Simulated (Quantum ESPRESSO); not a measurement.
# C₁₁ and C₁₂ of β-tungsten (A15) from layers strained in the (001) plane

## Why I want these constants

Tungsten with eight atoms in a Pm-3n cell is β-W, the metastable A15 phase found in sputtered films and used as a spin-Hall layer. Such films often carry large stresses, and turning a measured strain into a stress needs elastic constants. Large single crystals for an ultrasonic measurement are not to be had, so I take the constants from computed layers. I then ask whether the same two constants predict a pull along [001] and a uniform squeeze.

## From Hooke's law to two equations

A cubic crystal has three constants. With the axes along the cube edges and no shear, C₄₄ drops out:

σ₁ = C₁₁ε₁ + C₁₂(ε₂ + ε₃)

and likewise for σ₂ and σ₃. In a (001) layer the in-plane strains are equal, ε₁ = ε₂ = ε, and the strain along the normal is ε₃ = ε′. Nothing presses on the free face, so σ₃ = 0:

2C₁₂ε + C₁₁ε′ = 0

D₀₀₁ = −ε′/ε = 2C₁₂/C₁₁

Putting ε′ into the in-plane stress gives the biaxial modulus:

σ = (C₁₁ + C₁₂)ε + C₁₂ε′

M₀₀₁ = σ/ε = C₁₁ + C₁₂ − 2C₁₂²/C₁₁

With C₁₂ = D₀₀₁C₁₁/2 this becomes

M₀₀₁ = C₁₁(1 + D₀₀₁/2 − D₀₀₁²/2)

so D₀₀₁ and M₀₀₁ fix both constants.

Hooke's law is only the first term of a series. I write either response as y = aε + bε² + cε³, where b holds the third-order elastic constants and the geometric terms of finite strain. The least-squares slope through the origin is

Σεy/Σε² = a + bΣε³/Σε² + cΣε⁴/Σε²

For one pair of strains ±ε₀ the sum Σε³ vanishes and the slope is a + cε₀². The b term is gone, and I neglect the small remainder at 1 % strain.

## The strained layers

The starting structure came from the Crystallography Open Database. The atoms were relaxed at each strain, which matters here because a tetragonal strain allows the atoms in the A15 chains to shift. The misfit below is the in-plane strain a film takes up to match its substrate; I count stretching as positive.

| quantity | symbol | value | unit | origin |
| --- | --- | --- | --- | --- |
| misfit to the substrate | f | 1.3 | % | chosen condition |

Series under biaxial strain in the (001) plane: imposed strain ε, free strain ε′ (along the normal) and mean in-plane stress σ (tension positive), both from their values at ε = 0 (computed: Quantum ESPRESSO 7.5, plane waves, GBRV 1.5 ultrasoft potentials, PBEsol, atoms relaxed at each strain):

| ε (%) | ε′ (%) | σ (GPa) | ε² | ε·ε′ | ε·σ |
| --- | --- | --- | --- | --- | --- |
| −1.0 | 0.541 | −7.406 | 1.00 | −0.541 | 7.406 |
| 1.0 | −0.521 | 6.745 | 1.00 | −0.521 | 6.745 |
| sum |  |  | 2.00 | −1.062 | 14.151 |

The strain ratio is

D₀₀₁ = −Σεε′/Σε² = −(−1.062)/2.00 = 0.5310

Strains are in per cent, so the modulus needs a factor of 100:

M₀₀₁ = 100 × 14.151/2.00 = 707.5 GPa

The constants follow:

C₁₁ = 707.5/(1 + 0.5310/2 − 0.5310²/2) = 629.2 GPa

C₁₂ = 0.5310 × 629.2/2 = 167.1 GPa

To see what an error in D₀₀₁ would do, I differentiate ln C₁₁ at fixed M₀₀₁:

∂ln C₁₁/∂ln D = D(D − ½)/(1 + D/2 − D²/2)

= 0.5310 × (0.5310 − 0.5)/(1 + 0.5310/2 − 0.5310²/2) = 0.015

The bracket in M₀₀₁ has its maximum at D = ½, close to this crystal's value. One per cent in D₀₀₁ therefore hardly moves C₁₁, but moves C₁₂ by about one per cent.

## Predictions for other loads

For uniaxial stress along [001], the axial strain is ε and the sides are free, each with strain ε′:

(C₁₁ + C₁₂)ε′ + C₁₂ε = 0

ν = −ε′/ε = C₁₂/(C₁₁ + C₁₂)

The axial stress is C₁₁ε + 2C₁₂ε′, hence

E₀₀₁ = C₁₁ − 2C₁₂²/(C₁₁ + C₁₂) = (C₁₁ − C₁₂)(C₁₁ + 2C₁₂)/(C₁₁ + C₁₂)

For a uniform squeeze all three strains are equal to one third of the change in ln V. Then −P = (C₁₁ + 2C₁₂)ε, and B = −dP/d ln V gives

3B = C₁₁ + 2C₁₂ = 629.2 + 2 × 167.1 = 963.4 GPa

B = 963.4/3 = 321.1 GPa

The uniaxial numbers are

E₀₀₁ = (629.2 − 167.1) × 963.4/(629.2 + 167.1) = 559.1 GPa

ν = 167.1/(629.2 + 167.1) = 0.210

## The mismatched film

For a film stretched by the chosen misfit f,

σ = M₀₀₁f = 707.5 × 1.300/100 = 9.20 GPa

|ε⊥| = D₀₀₁f = 0.5310 × 1.300 = 0.690 %

The film is in tension and thins along its normal. These are linear values, and the biaxial series shows what they omit: at 1 % strain the compressive and tensile stresses lie about 5 % above and below their mean size. That departure grows in proportion to strain, so at this misfit I expect a stretched film to carry about 6 % less than the linear stress, and a compressed one about 6 % more.

| step | symbol | value | unit |
| --- | --- | --- | --- |
| ratio −ε⊥/ε∥ for (001) | D_001 | 0.5310 | – |
| biaxial modulus for (001) | M_001 | 707.5 | GPa |
| C₁₁ | C_11 | 629.2 | GPa |
| C₁₂ | C_12 | 167.1 | GPa |
| C₁₁ + 2C₁₂, three times the bulk modulus | 3B | 963.4 | GPa |
| Young's modulus along [001] | E_001 | 559.1 | GPa |
| Poisson's ratio | ν | 0.210 | – |
| bulk modulus | B | 321.1 | GPa |
| stress in the film | σ | 9.20 | GPa |
| its strain along the normal, in size | ∣ε_⊥∣ | 0.690 | % |
| change of C₁₁, in per cent, for one per cent in D at fixed M | ∂ln C_11/∂ln D | 0.015 | – |

## Test against separate runs

The uniaxial runs have the axial strain imposed and the sides relaxed. I take their slopes as before: 100Σεσ/Σε² for E₀₀₁ and −Σεε′/Σε² for ν.

Series under uniaxial stress along [001]: imposed strain ε, free strain ε′ (across the axis) and axial stress σ (tension positive), both from their values at ε = 0 (computed: Quantum ESPRESSO 7.5, plane waves, GBRV 1.5 ultrasoft potentials, PBEsol, atoms relaxed at each strain):

| ε (%) | ε′ (%) | σ (GPa) | ε² | ε·ε′ | ε·σ |
| --- | --- | --- | --- | --- | --- |
| −1.0 | 0.214 | −5.757 | 1.00 | −0.214 | 5.757 |
| 1.0 | −0.207 | 5.404 | 1.00 | −0.207 | 5.404 |
| sum |  |  | 2.00 | −0.421 | 11.161 |

For the bulk modulus I divide the pressure difference, 6.747 + 6.092 in GPa, by ln(1.020/0.980).

Volume series: pressure either side of rest (computed: Quantum ESPRESSO 7.5, plane waves, GBRV 1.5 ultrasoft potentials, PBEsol, atoms relaxed at each volume):

| V/V₀ | P (GPa) |
| --- | --- |
| 0.980 | 6.747 |
| 1.020 | −6.092 |

| quantity | model | reference value | unit | model less reference |
| --- | --- | --- | --- | --- |
| Young's modulus along [001] | 559.1 | 558.0 (a) | GPa | +1.1 (+0.2 %) |
| Poisson's ratio | 0.210 | 0.210 (a) | – | 0 (+0.0 %) |
| bulk modulus, against −ΔP/Δ ln V of the two volumes | 321.1 | 320.9 (b) | GPa | +0.20 (+0.1 %) |

(a) Full calculation: Quantum ESPRESSO 7.5, plane waves, GBRV 1.5 ultrasoft potentials, PBEsol, atoms relaxed at each strain, slopes through the origin as in the table.

(b) Full calculation: Quantum ESPRESSO 7.5, plane waves, GBRV 1.5 ultrasoft potentials, PBEsol, atoms relaxed at each volume.

The free edges were relaxed to a residual stress of about 0.01 GPa. At a strain of 0.01 that is worth up to about 1 GPa in a modulus, as large as the biggest difference here. I call all three cases agreement and look for no cause.

The references are runs at the same PBEsol level. They confirm the tensor algebra and the quality of the relaxations, but cannot show how close PBEsol comes to real β-W. For elastic constants of metals I would allow an error of roughly five to ten per cent.

## Using the number

In an X-ray experiment on a (001)-oriented film I would measure the spacing along the normal, divide its strain by −D₀₀₁ to get the in-plane strain, and multiply by M₀₀₁ to get the stress. The unstrained spacing must be known well: an error of 0.1 % in it puts the same 0.1 % into the normal strain, which is only 0.690 % at this misfit, so the stress is already wrong by about one seventh. An error of ten per cent in M₀₀₁ is then tolerable, and it is also good enough for judging whether a film is likely to crack or peel.

A fully strained film at this misfit would carry a very large stress, and all but a very thin one would probably relieve it by defects or by peeling. The linear stress is therefore a figure for the coherent state, not a forecast for a thick film. Sputtered β-W is also usually fine-grained and often holds oxygen, which can change both its stiffness and its rest spacing. For grains of other orientations C₄₄ is needed as well, and a (001) series cannot supply it.

Measured cost of this study's runs, whether or not they are used above (Quantum ESPRESSO's pw.x, PBEsol, W, 8 atoms, k-mesh 9×9×9, cutoff 680.3 eV), all on 8 MPI ranks of Arm Neoverse V1, shared host:

| run | runs | wall time |
| --- | --- | --- |
| cell relaxation | 20 | 2.1 to 8.3 min each |
| relaxation of atoms | 7 | 62 to 71 s each |
